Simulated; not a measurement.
**Electron–phonon renormalisation of the gap of ZnSe (Stilleite)**

How does the gap of ZnSe (Stilleite) change when the atoms vibrate?

Main program and level: unnamed code; DFT LDA, scalar-relativistic, plane waves, PAW.

**Measured values to reproduce.**

For ZnSe, zincblende (pure ZnSe, earlier work), “Phonon-based partition of (ZnSe-like) semiconductor mixed crystals on approach to their pressure-induced structural transition” (2020, arxiv:2008.07187) quotes earlier work: Raman mode (TO) about 207 cm⁻¹ [Literature Raman frequency quoted as a normalising parameter in the cross-section model].

### 1. The structure

Symmetry: F-43m, No. 216, cubic system. Conventional cell: a = 5.668 Å, b = 5.668 Å, c = 5.668 Å, α = 90.00°, β = 90.00°, γ = 90.00°. Zn has 4 Se at 2.45 Å nearest. Nearest to Se lie 4 Zn at 2.45 Å. Farther neighbours and most contacts between anions are not listed.

### 2. The cell as tabulated

The cell keeps its given size, so that the results do not carry the functional's error in volume. Symmetry or small forces leave the ions in place.

File input.yaml:

```yaml
crystal:
  lattice:
    - [0.0, 2.8338, 2.8338]
    - [2.8338, 0.0, 2.8338]
    - [2.8338, 2.8338, 0.0]
  atoms:
    - { symbol: Zn, position: [0.0, 0.0, 0.0] }
    - { symbol: Se, position: [0.75, 0.75, 0.75] }
kpoints:
  mp_grid: { grid: [8, 8, 8] }
hamiltonian:
  xc: lda
scf:
  occupations: { method: gaussian, width: 0.02 }
output:
  forces: true
  stress: true
  eigenvalues: true
  populations: true
```

Launch:

```bash
dft run input.yaml --threads 8 --pin off --max-ram 16384MiB --backend cpu --events-out ev --progress --plain --runs-dir out
```

Numbers of over 12 decimals in the logs are rounded to 6 here.

Output:

```text
Engine: dft, aarch64-unknown-linux-gnu
Pseudopotentials: kind: paw
Pseudopotential: Zn, paw, valence charge 12, recommended cutoff 420 eV (normal), Zn.paw
Pseudopotential: Se, paw, valence charge 16, recommended cutoff 420 eV (normal), Se.paw
Functional definition: SPW92
  exchange = slater_x
  correlation = pw_c
Crystal: 2 atoms, lattice volume = 45.513 Å³
Basis set: ecut = 420 eV, 893 PW (Γ)
Bands: 18, of which v1, the nominal top of the filled ones, is band 14 counted from 1 (13 counted from 0)
Symmetry: 24 space group operations
Space group: F-43m (ITA 216), of the structure as read, at distance tolerance 3.6e-5 Å
k-points: 29 of 512 (time reversal used)
Non-local potential: Zn, projectors of the file, l = 0: 2, l = 1: 2, l = 2: 3, l = 3: 1
Non-local potential: Se, projectors of the file, l = 0: 2, l = 1: 2, l = 2: 3, l = 3: 1
PAW form: soft (Blöchl's): semilocal exchange-correlation on the pseudo side does not see the compensation charge
PAW frozen core: Zn, regenerated for the run's functional, and the local potential with it (the file was generated under x = pbe(κ = 0.804, μ = 0.219515), c = pbe(β = 0.066725))
PAW frozen core: Se, regenerated for the run's functional, and the local potential with it (the file was generated under x = pbe(κ = 0.804, μ = 0.219515), c = pbe(β = 0.066725))
PAW one-centre angular grid: Zn, 590 points (default); XC on 64 Gauss nodes
PAW one-centre angular grid: Se, 590 points (default); XC on 64 Gauss nodes
Initial density: superposition of atomic densities (neutral atoms: chi_scale 0, normalization atom), corrected by the library's trained network
Initial wavefunctions: pseudopotential atomic-orbital guess
Functional: x = slater, c = lda
SCF iter   1: F=—  HF=-8630.826463 eV  |F-HF|=—  |Δ(HF+E_count)|=         —  Δρ=5.35e-3  dr2=7.94e-3  ethr=1.77e-3  ⟨swp⟩=6.0  Hψ=2677  notcnv=0
preconditioner: auto → none  [insulator: Δε(μ)=0.994 eV  Ē_g=11.850 eV  σ=0.020 eV  W_gap=1.00  n_scr=14 (ndim 8)  ℏωp=23.4 eV  f_vac=0.121  D(μ)=0.00/eV (n_scr^D=0)  ε∞_Penn≈4.9]
SCF iter   2: F=—  HF=-8630.824059 eV  |F-HF|=—  |Δ(HF+E_count)|=   2.40e-3  Δρ=2.04e-3  dr2=8.91e-4  ethr=2.83e-5  ⟨swp⟩=2.0  Hψ=1102  notcnv=0
SCF iter   3: F=—  HF=-8630.823964 eV  |F-HF|=—  |Δ(HF+E_count)|=   9.52e-5  Δρ=1.36e-3  dr2=3.68e-4  ethr=3.18e-6  ⟨swp⟩=2.0  Hψ=859  notcnv=0
SCF iter   4: F=—  HF=-8630.823878 eV  |F-HF|=—  |Δ(HF+E_count)|=   8.60e-5  Δρ=2.83e-4  dr2=3.47e-5  ethr=1.32e-6  ⟨swp⟩=2.0  Hψ=764  notcnv=0
SCF iter   5: F=—  HF=-8630.823861 eV  |F-HF|=—  |Δ(HF+E_count)|=   1.70e-5  Δρ=1.99e-5  dr2=2.04e-7  ethr=1.24e-7  ⟨swp⟩=2.0  Hψ=754  notcnv=0
SCF iter   6: F=-8630.823861 eV  HF=-8630.823861 eV  |F-HF|=5.63e-9  |Δ(HF+E_count)|=   5.37e-8  Δρ=4.18e-6  dr2=4.65e-9  ethr=3.57e-10  ⟨swp⟩=5.0  Hψ=2296  notcnv=0
SCF 1 converged in 6 iterations: F = -8630.823861 eV  dr2 = 4.65e-9
  greatest PAW one-centre occupation: 1.000 electrons in one spin orbital (limit 2), on the Se atom at site 1 (counted from 0), in its partial waves of l = 2
SCF converged after 6 iterations
Free energy (F): -8630.823861 eV
Harris-Foulkes:  -8630.823861 eV  (|F-HF|=5.63e-9)
Internal energy: -8630.823861 eV  (E = F + TS)
E sigma→0 (E₀):  -8630.823861 eV
Fermi energy:    6.969911 eV
--- Per-component energies (eV) ---
  E_band       = -394.139658
  E_kinetic    = 250.781311
  E_local      = -4403.702145  (includes V_loc(G=0)·N_el)
  E_nonlocal   = 27.811625
  E_hartree    = 2033.934441
  E_xc         = -238.921473
  E_vxc        = -151.798083  (∫ρ·V_xc dr)
  E_paw        = -3583.558381  (= ΣΔE_a)
  E_vpaw       = -185.104044  (= ΣTr[D̂ρ^β])
  E_aug_tail   = -0.000897  (compensation charges beyond the density's cutoff)
  E_ewald      = -2720.942845
  E_core_change = 3.774504  (= ΣΔE_core)
  E_smearing   = -0.000000  (= −TS)
  E_closure    = -0.000000  (closes the sum)
  Σ components = -8630.823861   (vs F -8630.823861, Δ=0.00e0)
--- Forces (eV/Å), atoms counted from 1 ---
  atom   1  Zn    -0.00000000     0.00000000     0.00000000
  atom   2  Se     0.00000000     0.00000000     0.00000000
  max |Σ_I F_I| component: 2.08e-16 eV/Å
--- Stress (GPa, compression-positive) ---
       -3.395217      -0.000000       0.000000
        0.000000      -3.395217       0.000000
       -0.000000       0.000000      -3.395217
  P = ⅓ Tr σ = -3.3952 GPa (-33.952 kbar)
--- Band table (eV; the first three rows and the last of 29) ---
  k-point 0: bands = [... 10 lower, 0.1559, 6.4538, 6.4538, 6.4538, 7.4856, 12.1702, 12.1702, 12.1702]
  k-point 1: bands = [... 10 lower, 0.1545, 5.0707, 6.3003, 6.3003, 8.5333, 12.0802, 12.4244, 12.4244]
  k-point 2: bands = [... 10 lower, 0.1559, 3.3368, 5.9731, 5.9731, 9.0120, 12.8032, 12.8032, 12.8548]
  k-point 28: bands = [... 10 lower, 0.4567, 1.7071, 3.6551, 3.7583, 11.8004, 11.8981, 13.2622, 14.0196]
--- Löwdin populations: 2 sites ---
  site symbol       q [e]
     0     Zn     10.7810
     1     Se     17.0164
  spilling = 0.007238 (of n_electrons = 28.000000)
```

The job ended after 0.58 s (8 threads of Arm Neoverse V2, shared host; peak memory 0.37 GiB).

Numbers from this step:

- free energy: -8630.8239 eV
- pressure: -3.395 GPa
- energy per atom: -4315.4119 eV
- volume per atom: 22.76 Å³/atom
- VBM k: 0, 0, 0
- CBM k: 0, 0, 0
- gap on the ground-state mesh: 1.032 eV
- direct gap on the ground-state mesh: 1.032 eV

At this level the gap is 1.03 eV on the k-mesh of the self-consistent run, which can miss the band edges.

### 3. Effective masses

Central differences along 13 directions give the curvature at each extremum. Two step lengths are used, which the caption names.

input.yaml, the sections that differ from step 2:

```yaml
scf:
  occupations: { method: gaussian, width: 0.01 }
  n_extra_bands: 8
output:
  eigenvalues: true
  eigenstates:
    kpoints:
      - [0.0, 0.0, 0.0]
      - [0.0, 0.003608106, 0.003608106]
      - [0.003608106, 0.0, 0.003608106]
      - [0.003608106, 0.003608106, 0.0]
      - [0.002551316, 0.002551316, 0.005102633]
      - [-0.002551316, 0.002551316, 0.0]
      - [0.002551316, 0.005102633, 0.002551316]
      - [-0.002551316, 0.0, 0.002551316]
      [... 98 more points cut here ...]
checkpoint:
  read: start.run
  write: ck
  compress: false
  write_wavefunctions: false
  write_every: 100000
# crystal, kpoints, hamiltonian: as in step 2
```

Output:

```text
[...]
Crystal: 2 atoms, lattice volume = 45.513 Å³
Basis set: ecut = 420 eV, 893 PW (Γ)
Bands: 22, of which v1, the nominal top of the filled ones, is band 14 counted from 1 (13 counted from 0)
Symmetry: 24 space group operations
[...]
k-points: 29 of 512 (time reversal used)
[...]
Stability of the state it starts from, as read at its close in the unpolarized treatment: not read negative (Ritz values of 1 − χ₀K, real part plus size of imaginary part, from 1.0 to 1.7, by its mixing steps under the symmetry group of the SCF that read it)
[...]
iter 1 solved again at ethr=8.24e-8 eV; its pass at ethr=3.10e-3 eV (dr2=2.31e-5 eV) is discarded
SCF iter   1: F=—  HF=-8630.823861 eV  |F-HF|=—  |Δ(HF+E_count)|=         —  Δρ=4.19e-6  dr2=4.42e-9  ethr=8.24e-8  ⟨swp⟩=3.0  Hψ=4889  notcnv=0
eigensolver tolerance schedule: the retry pair's looser diagonalisation over-reported the residual by 5220.32 of it (diagonalisation noise at 0.16 of the residual, at the tolerance the schedule requests for it); recorded, not acted on — ethr = c·dr2/N_el stays at c = 1.0e-1
[...]
SCF iter   2: F=-8630.823861 eV  HF=-8630.823861 eV  |F-HF|=1.46e-10  |Δ(HF+E_count)|=   5.00e-9  Δρ=2.13e-6  dr2=8.00e-10  ethr=1.58e-11  ⟨swp⟩=3.5  Hψ=1716  notcnv=0
SCF 1 converged in 2 iterations: F = -8630.823861 eV  dr2 = 8.00e-10
[...]
NSCF: frozen V_eff on 106 k-points
SCF converged after 2 iterations
Free energy (F): -8630.823861 eV
[...]
Internal energy: -8630.823861 eV  (E = F + TS)
E sigma→0 (E₀):  -8630.823861 eV
Fermi energy:    6.969717 eV
[...]
--- Band table (eV; the first three rows and the last of 29) ---
  k-point 0: bands = [... 10 lower, 0.1559, 6.4538, 6.4538, 6.4538, 7.4855, 12.1702, 12.1702, 12.1702, ... 4 higher]
  k-point 1: bands = [... 10 lower, 0.1545, 5.0706, 6.3002, 6.3002, 8.5332, 12.0801, 12.4244, 12.4244, ... 4 higher]
  k-point 2: bands = [... 10 lower, 0.1558, 3.3367, 5.9731, 5.9731, 9.0119, 12.8032, 12.8032, 12.8548, ... 4 higher]
  k-point 28: bands = [... 10 lower, 0.4567, 1.7070, 3.6550, 3.7583, 11.8004, 11.8981, 13.2622, 14.0196, ... 4 higher]
```

The job ended after 1.3 s (8 threads; peak memory 0.36 GiB).

This step gave:

- gap: 1.032 eV
- least direct gap at the extrema: 1.032 eV

Principal masses from central differences at 0.008 and 0.03 1/Å; none where several bands meet, where no mass tensor could be fitted or where the gap at the point is too small for a parabola. Band extrema:

| band | point | k1 | k2 | k3 | valleys in the zone | degeneracy | E - E_VBM (eV) | direct gap there (eV) | m1 (m_e) | m2 (m_e) | m3 (m_e) | DOS mass of one valley (m_e) | conductivity mass (m_e) | non-parabolicity (1/eV) |
| --- | --- | --- | --- | --- | --- | --- | --- | --- | --- | --- | --- | --- | --- | --- |
| conduction | Γ | 0 | 0 | 0 | 1 | 1 | 1.032 | 1.032 | 0.0785 | 0.0785 | 0.0785 | 0.0785 | 0.0785 | 0.98 |
| valence | Γ | 0 | 0 | 0 | 1 | 3 | 0 | 1.032 | - | - | - | - | - | - |

Cartesian directions of the cell. Directional masses, by row:

| band | point | branch from the edge | offset from the edge (eV) | m along 100 (m_e) | m along 010 (m_e) | m along 001 (m_e) | m along 110 (m_e) | m along 101 (m_e) | m along 011 (m_e) | m along 111 (m_e) |
| --- | --- | --- | --- | --- | --- | --- | --- | --- | --- | --- |
| conduction | Γ | 1 | 0 | 0.0785 | 0.0785 | 0.0785 | 0.0785 | 0.0785 | 0.0785 | 0.0785 |
| valence | Γ | 1 | 0 | 0.592 | 0.592 | 0.592 | 3.24 | 3.24 | 3.24 | 1.3 |
| valence | Γ | 2 | 0 | 0.592 | 0.592 | 0.592 | 0.592 | 0.592 | 0.592 | 1.3 |
| valence | Γ | 3 | 0 | 0.0818 | 0.0818 | 0.0818 | 0.0736 | 0.0736 | 0.0736 | 0.0712 |

The band alignment (eV, zero at the valence-band maximum):

|  | energy (eV) |
| --- | --- |
| conduction Γ | 1.03 |
| valence Γ | 0.00 |
| valence Γ | 0.00 |
| valence Γ | 0.00 |

The refined gap is 1.032 eV, within a few meV of the value on the ground-state mesh. The valence top is threefold here, which spin–orbit coupling would split.

### 4. Linear response at Γ

The response to fields and displacements at Γ gives ε∞, the Born charges and the optical modes.

input.yaml, the sections that differ from step 3:

```yaml
scf:
  occupations: { method: fixed }
output:
  eigenvalues: true
phonons:
  method: dfpt
  dielectric: true
  rigid_motions: translations
# crystal, kpoints, hamiltonian: as in step 3
# checkpoint: removed
```

Output:

```text
[...]
Crystal: 2 atoms, lattice volume = 45.513 Å³
Basis set: ecut = 420 eV, 893 PW (Γ), exchange–correlation on 54×54×54 points (8 copies of the dense FFT grid, shifted against one another)
Bands: 18, of which v1, the nominal top of the filled ones, is band 14 counted from 1 (13 counted from 0)
Symmetry: 24 space group operations
k-points: 95 of 512 (irreducible under 4 space group operations, time reversal used)
[...]
SCF iter   1: F=—  HF=-8630.826469 eV  |F-HF|=—  |Δ(HF+E_count)|=         —  Δρ=5.35e-3  dr2=7.95e-3  ethr=1.77e-3  ⟨swp⟩=5.0  Hψ=7849  notcnv=0  defer=177
[...]
SCF iter   8: F=-8630.823861 eV  HF=-8630.823861 eV  |F-HF|=5.46e-12  |Δ(HF+E_count)|=  8.91e-11  Δρ=1.44e-7  dr2=7.13e-12  ethr=1.00e-12  ⟨swp⟩=6.1  Hψ=8633  notcnv=0
SCF 1 converged in 8 iterations: F = -8630.823861 eV  dr2 = 7.13e-12
[...]
DFPT response loops at Γ: preconditioner auto → none (the input reference at scf.mixing.eps_inf says where Resta's filter doesn't serve); β = 0.50; Broyden in place of MSR1
── the response to a field inside a basis, on 10×10×10 k-points: an SCF that follows is theirs, and a resumed run solves both again ──
Bands: 15, of which v1, the nominal top of the filled ones, is band 14 counted from 1 (13 counted from 0)
k-points: 110
[...]
Eigensolver: Dense (110 Hₖ)
SCF iter   1: F=—  HF=-8630.823269 eV  |F-HF|=—  |Δ(HF+E_count)|=         —  Δρ=1.03e-4  dr2=2.84e-6  ethr=1.00e-1
[...]
SCF iter   4: F=-8630.823266 eV  HF=-8630.823266 eV  |F-HF|=6.83e-8  |Δ(HF+E_count)|=   1.63e-7  Δρ=1.47e-5  dr2=5.98e-8  ethr=6.58e-10
SCF 1 converged in 4 iterations: F = -8630.823266 eV  dr2 = 5.98e-8
[...]
WARN: field response: ε∞ stands inside a basis, on 10×10×10 points; the force constants stand on the 8×8×8 k-mesh, whose period is 10.26 times the interband length at k = (0.0000, 0.0000, 0.0000), direct gap 1.032 eV, under 14: take them and everything formed from them as unconverged, and compare with a denser kpoints.mp_grid
SCF converged after 8 iterations
Free energy (F): -8630.823861 eV
[...]
Internal energy: -8630.823861 eV  (E = F + TS)
E sigma→0 (E₀):  -8630.823861 eV
Fermi energy:    6.453791 eV
[...]
--- Band table (eV; the first three rows and the last of 95) ---
  k-point 0: bands = [... 10 lower, 0.1559, 6.4538, 6.4538, 6.4538, 7.4855, 12.1702, 12.1702, 12.1702]
  k-point 1: bands = [... 10 lower, 0.1545, 5.0706, 6.3002, 6.3002, 8.5332, 12.0801, 12.4244, 12.4244]
  k-point 2: bands = [... 10 lower, 0.1558, 3.3367, 5.9731, 5.9731, 9.0119, 12.8032, 12.8032, 12.8548]
  k-point 94: bands = [... 10 lower, 0.4567, 1.7070, 3.6550, 3.7583, 11.8004, 11.8981, 13.2621, 14.0196]
--- Phonons (Γ-DFPT): 2 representative perturbations + reference, on 95 of 512 k-points (Σ response iterations 6) ---
  k mesh reduced under 4 symmetry operations, with k and −k counted as one. Each operation leaves every solved perturbation unchanged. A smaller set is not considered because the run solves the response to a homogeneous field
  ASR residual: 6.644e-5 → 0.000e0 eV/Å²; symmetrization residual: 5.175e-6 eV/Å²
  ASR residual per site (eV/Å²): 2.38e-5 6.64e-5
  Γ frequencies (cm⁻¹): 0.00 0.00 0.00 198.56 198.56 198.56
  ε∞ (high-frequency dielectric tensor):
        7.712492     0.000000    -0.000000
        0.000000     7.712492     0.000000
       -0.000000     0.000000     7.712492
  ε⁰ (static dielectric tensor: ions relaxed, cell fixed):
       10.958894     0.000000    -0.000000
        0.000000    10.958894    -0.000000
       -0.000000    -0.000000    10.958894
  ε⁰ − ε∞ (ionic part):
        3.246402     0.000000     0.000000
        0.000000     3.246402    -0.000000
        0.000000    -0.000000     3.246402
  softest optical mode at Γ: 198.56 cm⁻¹; the repairs (sum rule, projections) moved no ω² at Γ by more than (0.60 cm⁻¹)²
  Born effective charges Z* (e; rows j = field, columns β = displacement):
    site 0:
         2.05780   -0.00000   -0.00000
         0.00000    2.05780    0.00000
         0.00000    0.00000    2.05780
    site 1:
        -2.05780    0.00000    0.00000
        -0.00000   -2.05780   -0.00000
        -0.00000   -0.00000   -2.05780
  Z* charge neutrality: 3.129e-4 e pre-enforcement
  solved inside a basis spanned on kpoints, on 10×10×10 k-points transformed towards the longest dipole: ε∞ is read to err by 2.1e-2, Z* by 1.7e-2 e (field_mesh: kpoints solves on kpoints); Z* is corrected for what the basis lacks
  optical modes at Γ without the LO–TO term, one row a degenerate level:
      ω (cm⁻¹)  modes    IR ((D/Å)²/amu)
        198.56      3             8.1940
  optical modes at Γ + LO–TO along q̂ = [1.0000, 0.0000, 0.0000]:
      ω (cm⁻¹)  modes    IR ((D/Å)²/amu)
        198.56      2             5.4627
        236.69      1             2.7313
  optical modes at Γ + LO–TO along q̂ = [0.0000, 1.0000, 0.0000]:
      ω (cm⁻¹)  modes    IR ((D/Å)²/amu)
        198.56      2             5.4627
        236.69      1             2.7313
  optical modes at Γ + LO–TO along q̂ = [0.0000, 0.0000, 1.0000]:
      ω (cm⁻¹)  modes    IR ((D/Å)²/amu)
        198.56      2             5.4627
        236.69      1             2.7313
```

Run time: 12 s. Hardware: 8 threads; peak memory 0.76 GiB; 75 s of CPU time.

Numbers from this step:

| Item | Value |
| --- | --- |
| Γ frequencies | 0, 0, 0, 198.6, 198.6, 198.6 cm⁻¹ (negative: imaginary), no LO-TO term |
| point group | -43m |

ε∞:

```
7.71 0.00 0.00
0.00 7.71 0.00
0.00 0.00 7.71
```

ε₀ (ions relaxed, fixed cell):

```
10.96  0.00  0.00
 0.00 10.96  0.00
 0.00  0.00 10.96
```

Born charge (rows field, columns displacement) (e), principal values of the symmetric part by kind of site:

| atom | atoms with these values | low | middle | high | mean |
| --- | --- | --- | --- | --- | --- |
| Zn1 | 1 | 2.06 | 2.06 | 2.06 | 2.06 |
| Se2 | 1 | -2.06 | -2.06 | -2.06 | -2.06 |

In full for Zn1:

```
2.06 0.00 0.00
0.00 2.06 0.00
0.00 0.00 2.06
```

Transverse modes. Lines of the infrared spectrum (strongest = 100):

| position (cm⁻¹) | label | IR intensity ((D/A)^2/amu), degenerate modes summed, relative |
| --- | --- | --- |
| 199 | T2 | 100 |

No LO-TO term; unit eigenvectors of the mass-weighted matrix. Modes at Γ, with each element's share of the kinetic energy:

| mode | frequency (cm⁻¹) | symmetry | Zn % | Se % |
| --- | --- | --- | --- | --- |
| 1 | 0.0 | T2 | 45 | 55 |
| 2 | 0.0 | T2 | 45 | 55 |
| 3 | 0.0 | T2 | 45 | 55 |
| 4 | 198.6 | T2 | 55 | 45 |
| 5 | 198.6 | T2 | 55 | 45 |
| 6 | 198.6 | T2 | 55 | 45 |

Displacements in mode 4 (198.6 cm⁻¹), the largest set to 1:
```
Zn1  0.00  1.00  0.00
Se2  0.00 -0.83  0.00
```

The ions raise the dielectric constant from 7.71 to 11.0, as means over the axes. At Γ itself the modes leave out the LO-TO term; with it the longitudinal polar modes lie above their transverse partners. The program warns that the force constants are not converged on this k-mesh, which bears on the modes and on the static constant.

### 5. The crystal at rest, 2 atoms

The undisplaced cell with the same mesh and settings, so that errors cancel in the differences.

input.yaml, the sections that differ from step 4:

```yaml
scf:
  occupations: { method: gaussian, width: 0.01 }
  n_extra_bands: 8
output:
  eigenvalues: true
  eigenstates: { kpoints: [[0.0, 0.0, 0.0], [0.0, 0.0, 0.0]] }
checkpoint:
  read: start.run
  write: ck
  compress: false
  write_wavefunctions: false
  write_every: 100000
# crystal, kpoints, hamiltonian: as in step 4
# phonons: removed
```

Output:

```text
[...]
Crystal: 2 atoms, lattice volume = 45.513 Å³
Basis set: ecut = 420 eV, 893 PW (Γ)
Bands: 22, of which v1, the nominal top of the filled ones, is band 14 counted from 1 (13 counted from 0)
Symmetry: 24 space group operations
[...]
k-points: 29 of 512 (time reversal used)
[...]
SCF iter   2: F=-8630.823861 eV  HF=-8630.823861 eV  |F-HF|=1.46e-10  |Δ(HF+E_count)|=   5.00e-9  Δρ=2.13e-6  dr2=8.00e-10  ethr=1.58e-11  ⟨swp⟩=3.5  Hψ=1716  notcnv=0
SCF 1 converged in 2 iterations: F = -8630.823861 eV  dr2 = 8.00e-10
[...]
SCF converged after 2 iterations
Free energy (F): -8630.823861 eV
[...]
Internal energy: -8630.823861 eV  (E = F + TS)
E sigma→0 (E₀):  -8630.823861 eV
Fermi energy:    6.969717 eV
[...]
--- Band table (eV; the first three rows and the last of 29) ---
  k-point 0: bands = [... 10 lower, 0.1559, 6.4538, 6.4538, 6.4538, 7.4855, 12.1702, 12.1702, 12.1702, ... 4 higher]
  k-point 1: bands = [... 10 lower, 0.1545, 5.0706, 6.3002, 6.3002, 8.5332, 12.0801, 12.4244, 12.4244, ... 4 higher]
  k-point 2: bands = [... 10 lower, 0.1558, 3.3367, 5.9731, 5.9731, 9.0119, 12.8032, 12.8032, 12.8548, ... 4 higher]
  k-point 28: bands = [... 10 lower, 0.4567, 1.7070, 3.6550, 3.7583, 11.8004, 11.8981, 13.2622, 14.0196, ... 4 higher]
```

Elapsed: 0.61 s, on 8 threads; peak memory 0.35 GiB.

From the run's Fermi level; bands 1 to 14 are filled. Levels at the listed points:

| k1 | k2 | k3 | band 12 (eV) | band 13 (eV) | band 14 (eV) | band 15 (eV) | band 16 (eV) | band 17 (eV) |
| --- | --- | --- | --- | --- | --- | --- | --- | --- |
| 0 | 0 | 0 | -0.5159 | -0.5159 | -0.5159 | 0.5158 | 5.2 | 5.2 |
| 0 | 0 | 0 | -0.5159 | -0.5159 | -0.5159 | 0.5158 | 5.2 | 5.2 |

[end of part 1 of 4]

[Launcher and loader lines and one remark on files are left out of these logs.]

[Logs are printed without paths, hosts, clocks, repeated set-up lines and the standing remarks that a program may print on its own settings, such as how far it seeks lower states.]

[Hosts, paths, dates, database ids (printed as entryN), source tags and the programs' standing remarks are cut or masked in the printed files.]
